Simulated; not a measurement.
## Formation energy and levels of the vacancy V_Li in LiF (Fm-3m)

Charge states of V_Li in LiF (Fm-3m), set against the band edges. Model: a cell of 64 host atoms with 1 Li taken out.

Main program and level: unnamed code; place-levels on PBEsol runs: charge-transition levels and formation energies with image-charge correction and potential alignment at the atomic sites; PAW set soft_1.

## (1) The structure

The cell holds 63 atoms: 31 Li and 32 F. Cell: a = 8.013 Å, b = 8.013 Å, c = 8.013 Å, α = 90.0°, β = 90.0°, γ = 90.0°. It derives from LiF (space group Fm-3m). Nearest the centre at fractional (0.500, 0.500, 0.500): F31 at 2.00 Å, F62 at 2.00 Å, F61 at 2.00 Å, F60 at 2.00 Å, F53 at 2.00 Å, F46 at 2.00 Å, Li19 at 2.83 Å, Li12 at 2.83 Å.

Coordinates:

```xyz
63
Lattice="8.0132 0.0000 0.0000 0.0000 8.0132 0.0000 0.0000 0.0000 8.0132" Properties=species:S:1:pos:R:3 pbc="T T T"
Li    0.0000    0.0000    0.0000
Li    0.0000    2.0033    2.0033
Li    2.0033    0.0000    2.0033
Li    2.0033    2.0033    0.0000
F     0.0000    0.0000    2.0033
F     0.0000    2.0033    0.0000
F     2.0033    0.0000    0.0000
F     2.0033    2.0033    2.0033
Li    0.0000    0.0000    4.0066
Li    0.0000    2.0033    6.0099
Li    2.0033    0.0000    6.0099
Li    2.0033    2.0033    4.0066
F     0.0000    0.0000    6.0099
F     0.0000    2.0033    4.0066
F     2.0033    0.0000    4.0066
F     2.0033    2.0033    6.0099
Li    0.0000    4.0066    0.0000
Li    0.0000    6.0099    2.0033
Li    2.0033    4.0066    2.0033
Li    2.0033    6.0099    0.0000
F     0.0000    4.0066    2.0033
F     0.0000    6.0099    0.0000
F     2.0033    4.0066    0.0000
F     2.0033    6.0099    2.0033
Li    0.0000    4.0066    4.0066
Li    0.0000    6.0099    6.0099
Li    2.0033    4.0066    6.0099
Li    2.0033    6.0099    4.0066
F     0.0000    4.0066    6.0099
F     0.0000    6.0099    4.0066
F     2.0033    4.0066    4.0066
F     2.0033    6.0099    6.0099
Li    4.0066    0.0000    0.0000
Li    4.0066    2.0033    2.0033
Li    6.0099    0.0000    2.0033
Li    6.0099    2.0033    0.0000
F     4.0066    0.0000    2.0033
F     4.0066    2.0033    0.0000
F     6.0099    0.0000    0.0000
F     6.0099    2.0033    2.0033
Li    4.0066    0.0000    4.0066
Li    4.0066    2.0033    6.0099
Li    6.0099    0.0000    6.0099
Li    6.0099    2.0033    4.0066
F     4.0066    0.0000    6.0099
F     4.0066    2.0033    4.0066
F     6.0099    0.0000    4.0066
F     6.0099    2.0033    6.0099
Li    4.0066    4.0066    0.0000
Li    4.0066    6.0099    2.0033
Li    6.0099    4.0066    2.0033
Li    6.0099    6.0099    0.0000
F     4.0066    4.0066    2.0033
F     4.0066    6.0099    0.0000
F     6.0099    4.0066    0.0000
F     6.0099    6.0099    2.0033
Li    4.0066    6.0099    6.0099
Li    6.0099    4.0066    6.0099
Li    6.0099    6.0099    4.0066
F     4.0066    4.0066    6.0099
F     4.0066    6.0099    4.0066
F     6.0099    4.0066    4.0066
F     6.0099    6.0099    6.0099
```

The host's dielectric constants go in as inputs: 2.09 for the electrons alone, 9.46 with the ions, from a response run on this crystal (DFPT, PBEsol) at that run's own cell.

The cell's shortest repeat is 8.0 Å.

## (2) The runs of each charge state

A transition level is the Fermi level at which two charge states cost the same, so each charge needs its own total energy, at its own relaxed structure.

Each atom starts 0.05 Å or so off its site in a random direction: a symmetric start keeps its symmetry, and would miss off-centre moves and Jahn–Teller distortions. Forces are taken at one point at (¼, ¼, ¼). The cell holds 1 electron more than the neutral one, with a uniform background that keeps it neutral on the whole.

The sampling was tested on the host first: at the k-points planned (1x1x1 shifted 0.25 0.25 0.25) its energy lies 0.000 eV an atom from the dense-mesh value, under the bound of 0.02 eV set for this test; that bounds the host's error, not the defect's.

One of the inputs; charge, spin and start change from state to state.

File qm1.relax/input.yaml:

```yaml
crystal:
  lattice:
    - [4.0065877, 0.0, 0.0]
    - [0.0, 4.0065877, 0.0]
    - [0.0, 0.0, 4.0065877]
  atoms:
    - { symbol: Li, position: [0.0, 0.0, 0.0] }
    - { symbol: Li, position: [0.0, 0.5, 0.5] }
    - { symbol: Li, position: [0.5, 0.0, 0.5] }
    - { symbol: Li, position: [0.5, 0.5, 0.0] }
    - { symbol: F, position: [0.0, 0.0, 0.5] }
    - { symbol: F, position: [0.0, 0.5, 0.0] }
    - { symbol: F, position: [0.5, 0.0, 0.0] }
    - { symbol: F, position: [0.5, 0.5, 0.5] }
  supercell: [2, 2, 2]
  defects: [{ vacancy: 56 }]
total_charge: -1
basis:
  ecutwfc: 420
  xc_grid: 2
hamiltonian:
  xc: pbesol
  pseudopotentials: { kind: paw, paw: { folder: soft_1 }, xc_functional: pbe }
kpoints:
  mp_grid: { grid: [1, 1, 1], shift: [0.25, 0.25, 0.25] }
scf:
  occupations: { method: fixed }
  max_iter: 60
output:
  forces: true
  charged_corrections: { epsilon: 2.09, static_epsilon: 9.46 }
relax:
  f_tol: 0.02
  max_steps: 80
  random_displacement: { amplitude: 0.05, seed: 3710 }
checkpoint:
  write: "../qm1.relax.run"
  compress: false
  write_wavefunctions: true
  write_every: 100000
```

Launch:

```console
> dft run input.yaml --threads 4 --pin off --max-ram 7536MiB --backend cpu --events-out ev --progress --plain --runs-dir out
```

The relaxed structure is kept and the sampling changed to a 2×2×2 shifted mesh.

The run of this state that the levels use, under PBEsol:

File qm1.point/input.yaml:

```yaml
crystal:
  checkpoint: "../qm1.relax.run"
  host: checkpoint
total_charge: -1
basis:
  ecutwfc: 420
  xc_grid: 2
hamiltonian:
  xc: pbesol
  pseudopotentials: { kind: paw, paw: { folder: soft_1 }, xc_functional: pbe }
kpoints:
  mp_grid: { grid: [2, 2, 2], shift: [0.5, 0.5, 0.5] }
scf:
  occupations: { method: fermi_dirac, width: 0.01 }
  max_iter: 60
output:
  forces: true
  eigenvalues: true
  charged_corrections:
    epsilon: 2.09
    static_epsilon: 9.46
    defect_position: [0.5, 0.5, 0.5]
  eigenstates: { localisation: true }
  populations: true
  band_densities: [{ bands: [v1, v1] }, { bands: [c1, c1] }]
  write_density: true
  write_potential: true
  volumetric_format: npy
checkpoint:
  read: "../qm1.relax.run"
  write: "../qm1.point.run"
  compress: false
  write_wavefunctions: false
  write_every: 100000
```

Relaxations under PBEsol at one point at (¼, ¼, ¼); times on 4 threads of Arm Neoverse V1, shared host:

```tsv
charge	moment (μB)	occupations	outcome	steps	largest displacement against the far atoms (Å)	time
−1	0	fixed	converged	4	0.11	21 s
0	1	fixed	not converged	2	-	93 s
0	1	fermi-dirac	converged	4	0.10	83 s
+1	0	fixed	not converged	-	-	20 s
+1	0	fermi-dirac	converged	4	0.10	31 s
+1	2	fixed	converged	7	0.09	3.4 min
```

Single points under PBEsol at a 2×2×2 shifted mesh; times on 4 threads of Arm Neoverse V1, shared host:

```tsv
charge	moment (μB)	occupations	outcome	time
−1	0	fermi-dirac	converged	33 s
0	1	fermi-dirac	converged	90 s
+1	0	fermi-dirac	converged	36 s
+1	2	fermi-dirac	converged	1.8 min
```

Distances (Å) from the ideal centre to the nearest atoms after relaxation with PBEsol:

```tsv
charge	moment (μB)	1.	2.	3.	4.	5.	6.
−1	0	F 2.11	F 2.11	F 2.11	F 2.12	F 2.12	F 2.12
0	1	F 2.10	F 2.10	F 2.10	F 2.10	F 2.10	F 2.10
+1	0	F 2.10	F 2.10	F 2.10	F 2.10	F 2.10	F 2.10
+1	2	F 2.09	F 2.09	F 2.09	F 2.10	F 2.10	F 2.10
```

## (3) Placing the levels, PBEsol

A charged cell interacts with its images and the background, and its potential has another zero than the host's. place-levels removes the first by a point-charge model, screened by the static dielectric constant since the ions have relaxed around the charge, and the second by comparing potentials at atoms far from the defect.

The host is a run of the defect-free crystal in the same cutoffs, grids and k-points, so that basis and sampling errors cancel in part in the differences. The host is run in a cell of 8 atoms on a matching mesh. Its band edges are searched through the zone by a band path, so the gap is smaller than, or equal to, that on the mesh. Chemical potentials are energies per atom of Li (bcc), run with the same functional and cutoff.

File levels.point.yaml:

```yaml
host:
  run: host.point.run
states: [qm1.point.run, q0_M1.point.run, qp1.point.run, qp1_M2.point.run]
geometry_from:
  qm1.point.run: qm1.relax.run
  q0_M1.point.run: q0_M1.relax_smeared.run
  qp1.point.run: qp1.relax_smeared.run
  qp1_M2.point.run: qp1_M2.relax.run
chemical_potentials:
  Li:
    energy: -202.997011
    dataset: <sha256 of the dataset>
epsilon: 2.09
static_epsilon: 9.46
vertical:
  - { from: qm1.point.run, to: qm1.point_neutral.run }
  - { from: qp1.point.run, to: qp1.point_neutral.run }
  - { from: qp1_M2.point.run, to: qp1_M2.point_neutral.run }
```

Launch:

```console
> dft place-levels levels.point.yaml -- --threads 4 --pin off --max-ram 7536MiB
```

Numbers of over 12 decimals in the logs are rounded to 6 here.

What it wrote:

```text
[... repeated set-up lines and file paths are left out, and long positions are rounded to six places ...]
(+1/0) 0.000 eV above the valence edge (-0.154 eV without the band-filling correction), 9.058 eV under the conduction edge
(0/-1) 0.262 eV above the valence edge, 8.796 eV under the conduction edge
formation energy of charge +1: +6.810 eV with the Fermi level at the valence edge
formation energy of charge 0: +6.810 eV with the Fermi level at the valence edge
formation energy of charge -1: +7.072 eV with the Fermi level at the valence edge
vertical -1 to 0: no energy, since no alignment is typed
  the change from vertical[0].from (qm1.point.run) to vertical[0].to (qm1.point_neutral.run): by its potential at epsilon 2.09 it stands at 0.499 0.499 0.501, with an rms radius of about 4.5 Å (2.6 2.6 2.6 Å across the planes of the cell's vectors); [...]
vertical +1 to 0: no energy, since no alignment is typed
  the change from vertical[1].from (qp1.point.run) to vertical[1].to (qp1.point_neutral.run): by its potential at epsilon 2.09 it is spread over the cell along a vector, with an rms radius of about 6.7 Å (3.9 3.9 3.9 Å across the planes of the cell's [...]
vertical +1 to 0: no energy, since no alignment is typed
  the change from vertical[2].from (qp1_M2.point.run) to vertical[2].to (qp1_M2.point_neutral.run): by its potential at epsilon 2.09 it stands at 0.500 0.499 0.500, with an rms radius of about 5.4 Å (3.1 3.1 3.1 Å across the planes of the cell's vectors); [...]
  edges by pbesol, gap 9.058 eV; the host is sampled to repeats of 22.66 Å
  the defect's cells are sampled to repeats of 22.66 Å, like sampling
  charge +1: -32000.9988 eV with its correction of -0.046 eV, at epsilon 9.46, aligned at sites: -0.3158 eV, mean over 37 atomic sites at or beyond 4.01 Å from the defect at [0.5000, 0.5000, 0.5000], with +0.000000 for the charge's moments and without [...]
  states[3] (qp1_M2.point.run): levels filled in part (TS 0.023 eV): its energy is of no whole electron's
  charge 0: +0.000 eV for its dipole among its images, +0.000 omitted
  states[1] (q0_M1.point.run): levels filled in part (TS 0.022 eV): its energy is of no whole electron's
  charge -1: -31998.8979 eV with its correction of +0.367 eV, at epsilon 9.46, aligned at sites: -0.0974 eV, mean over 37 atomic sites at or beyond 4.01 Å from the defect at [0.5000, 0.5000, 0.5000], with +0.000000 for the charge's moments and without [...]
  charge +1: states[2] (qp1.point.run) stands 0.039 eV higher, with a moment of 0.00 μB against 2.00
  states[2] (qp1.point.run): levels filled in part (TS 0.038 eV): its energy is of no whole electron's
  of states[3] (qp1_M2.point.run): it parts from the run at its places by a charge that spreads by about 3.1 Å along one vector (1.4 Å or more is wide), by its potential at epsilon 2.09, taken for that of held ions (one typed too small widens it), where the [...]
  of states[0] (qm1.point.run): it parts from the run at its places by a charge that spreads by about 2.6 Å along one vector (1.4 Å or more is wide), by its potential at epsilon 2.09, taken for that of held ions (one typed too small widens it), where the cell [...]
  of states[2] (qp1.point.run): it parts from the run at its places by a charge that spreads by about 3.9 Å along one vector (1.4 Å or more is wide), by its potential at epsilon 2.09, taken for that of held ions (one typed too small widens it), where the cell [...]
  of vertical[0].from (qm1.point.run): it parts from the run at its places by a charge that spreads by about 2.6 Å along one vector (1.4 Å or more is wide), by its potential at epsilon 2.09, taken for that of held ions (one typed too small widens it), where [...]
  vertical[0].to (qm1.point_neutral.run): levels filled in part (TS 0.021 eV): its energy is of no whole electron's
  vertical[1].from (qp1.point.run): levels filled in part (TS 0.038 eV): its energy is of no whole electron's
  of vertical[1].from (qp1.point.run): it parts from the run at its places by a charge that spreads by about 3.9 Å along one vector (1.4 Å or more is wide), by its potential at epsilon 2.09, taken for that of held ions (one typed too small widens it), where [...]
  vertical[1].to (qp1.point_neutral.run): levels filled in part (TS 0.022 eV): its energy is of no whole electron's
  vertical[2].from (qp1_M2.point.run): levels filled in part (TS 0.023 eV): its energy is of no whole electron's
  of vertical[2].from (qp1_M2.point.run): it parts from the run at its places by a charge that spreads by about 3.1 Å along one vector (1.4 Å or more is wide), by its potential at epsilon 2.09, taken for that of held ions (one typed too small widens it), [...]
  vertical[2].to (qp1_M2.point_neutral.run): levels filled in part (TS 0.021 eV): its energy is of no whole electron's
```

The job ended after 0.48 s (4 threads of Arm Neoverse V1, shared host).

Levels between the charges placed, in eV above the valence top:

```tsv
	gap (eV)	(+1/0)	(0/−1)
PBEsol	9.06	0.00	0.26
```

Corrections by state:

```tsv
charge	moment (μB)	image terms and alignment (eV)	band filling (eV)	ε used	over the lowest of its charge, as the program ranks them, band filling apart (eV)
+1	2.0	-0.046	-0.154	9.46	0.000
0	1.0	0.000	-	-	0.000
−1	0.0	0.367	-	9.46	0.000
+1	0.0	-0.057	-	9.46	0.039
```

The charged structures listed were also run neutral, and place-levels reads from each pair, by the potential or the spins, how wide the charge is by which they differ; that can be the carrier of either run.

```tsv
charge	rms radius (Å)	spread where it is widest against the cell (Å)	wide from (Å)	reading
+1	5.4	3.14	1.39	wide
−1	4.5	2.61	1.39	wide
```

The neutral runs of these pairs need not share the spin of the lowest neutral state, and very wide values only mean spread over the cell.

From the program's caveats on the states, each cut to its opening words:

- charge +1 (2 μB): it parts from the run at its places by a charge that spreads by about 3.1 Å along one vector (1.4 Å or more is wide), by its potential at epsilon 2.09, taken [...]
- charge +1 (2 μB): a band-filling correction moves a carrier to the host's band edge, which changes its energy by -0.154 eV
- charge −1: it parts from the run at its places by a charge that spreads by about 2.6 Å along one vector (1.4 Å or more is wide), by its potential at epsilon 2.09, taken [...]
- charge +1: it parts from the run at its places by a charge that spreads by about 3.9 Å along one vector (1.4 Å or more is wide), by its potential at epsilon 2.09, taken [...]

The host's formation energy from the elements is -2.957 eV per atom; it sets how far the chemical potentials can move.

Limit set by the element alone; other compounds of these elements are not counted. Chemical potentials from the elements' reference states: F 0.00 eV, Li -5.91 eV. Formation energies (F-rich), with the Fermi level at the valence top and at the conduction bottom (gap 9.06 eV):

```tsv
charge	at valence top (eV)	at conduction bottom (eV)	correction included (eV)
+1	0.90	9.95	-0.20
0	0.90	0.90	0.00
−1	1.16	-7.90	0.37
```

(Fermi level (eV), lowest formation energy (eV)): (0.00, 0.90), (0.82, 0.34), (1.65, -0.49), (2.47, -1.31), (3.29, -2.13), (4.11, -2.96), (4.94, -3.79), (5.77, -4.61), (6.59, -5.43), (7.41, -6.25), (8.23, -7.08), (9.06, -7.90)

Limit set by the element alone; other compounds of these elements are not counted. Chemical potentials from the elements' reference states: Li 0.00 eV, F -5.91 eV. Formation energies (Li-rich), with the Fermi level at the valence top and at the conduction bottom (gap 9.06 eV):

```tsv
charge	at valence top (eV)	at conduction bottom (eV)	correction included (eV)
+1	6.81	15.87	-0.20
0	6.81	6.81	0.00
−1	7.07	-1.99	0.37
```

```json
{"Fermi level (eV)": "0.00", "lowest formation energy (eV)": "6.81"}
{"Fermi level (eV)": "0.82", "lowest formation energy (eV)": "6.25"}
{"Fermi level (eV)": "1.65", "lowest formation energy (eV)": "5.43"}
{"Fermi level (eV)": "2.47", "lowest formation energy (eV)": "4.60"}
{"Fermi level (eV)": "3.29", "lowest formation energy (eV)": "3.78"}
{"Fermi level (eV)": "4.11", "lowest formation energy (eV)": "2.96"}
{"Fermi level (eV)": "4.94", "lowest formation energy (eV)": "2.13"}
{"Fermi level (eV)": "5.77", "lowest formation energy (eV)": "1.31"}
{"Fermi level (eV)": "6.59", "lowest formation energy (eV)": "0.48"}
{"Fermi level (eV)": "7.41", "lowest formation energy (eV)": "-0.34"}
{"Fermi level (eV)": "8.23", "lowest formation energy (eV)": "-1.16"}
{"Fermi level (eV)": "9.06", "lowest formation energy (eV)": "-1.99"}
```

## (4) Results

| Property | Result |
| --- | --- |
| gap of the host | 9.06 eV (PBEsol) |
| level (plus 1/0) | 0.00 eV above the valence top (-0.15 eV above the valence top without the band-filling term) |
| level (0/minus 1) | 0.26 eV above the valence top |
| lowest of the charges placed, just above the valence top (0.02 eV) | 0 |
| lowest of the charges placed, just below the conduction bottom (0.02 eV) | −1 |
| lowest formation energy at mid-gap of the charges run, F-rich | -3.37 eV |
| lowest formation energy at mid-gap of the charges run, Li-rich | 2.54 eV |

Of the charges placed (−1, 0 and +1), the lowest changes at 0.26 eV (0/−1) above the valence top, in a gap of 9.06 eV. (0/−1) lies nearer to a band edge than the share of the finite-size correction in it (0.37 eV), and that correction holds for a localised charge alone. Charges below −1 were not placed, so these runs say nothing of levels that involve them. States placed: +1 at 2 μB and 0 μB; 0 at 1 μB; −1 at 0 μB. Other spin states or structures, where not listed, weren't placed. The program finds carriers beyond a band edge of the host and adds a band-filling term at charge +1 (-0.15 eV); steps to such a charge show no bound level, and a defect level inside a band would be read the same way. Keep in mind: the images are only 8.0 Å apart; PBEsol makes the gap too small and tends to spread out bound carriers; where a gas molecule sets a chemical potential or the host's formation energy, its binding is uncorrected.

[Logs are printed without paths, hosts, clocks, repeated set-up lines and the standing remarks that a program may print on its own settings, such as how far it seeks lower states.]

[Hosts, paths, dates, database ids (printed as entryN), source tags and the programs' standing remarks are cut or masked in the printed files.]

[Where a table of states has a column of steps, it counts the stored structures, which are thinned; the runs took as many ionic steps or more.]

[A defect's name tells the site on which it was built; relaxed atoms can leave that site.]

[For some hosts the program warned that the k-mesh of the response run may be too coarse for force constants and the static dielectric constant; such warnings are not shown here.]
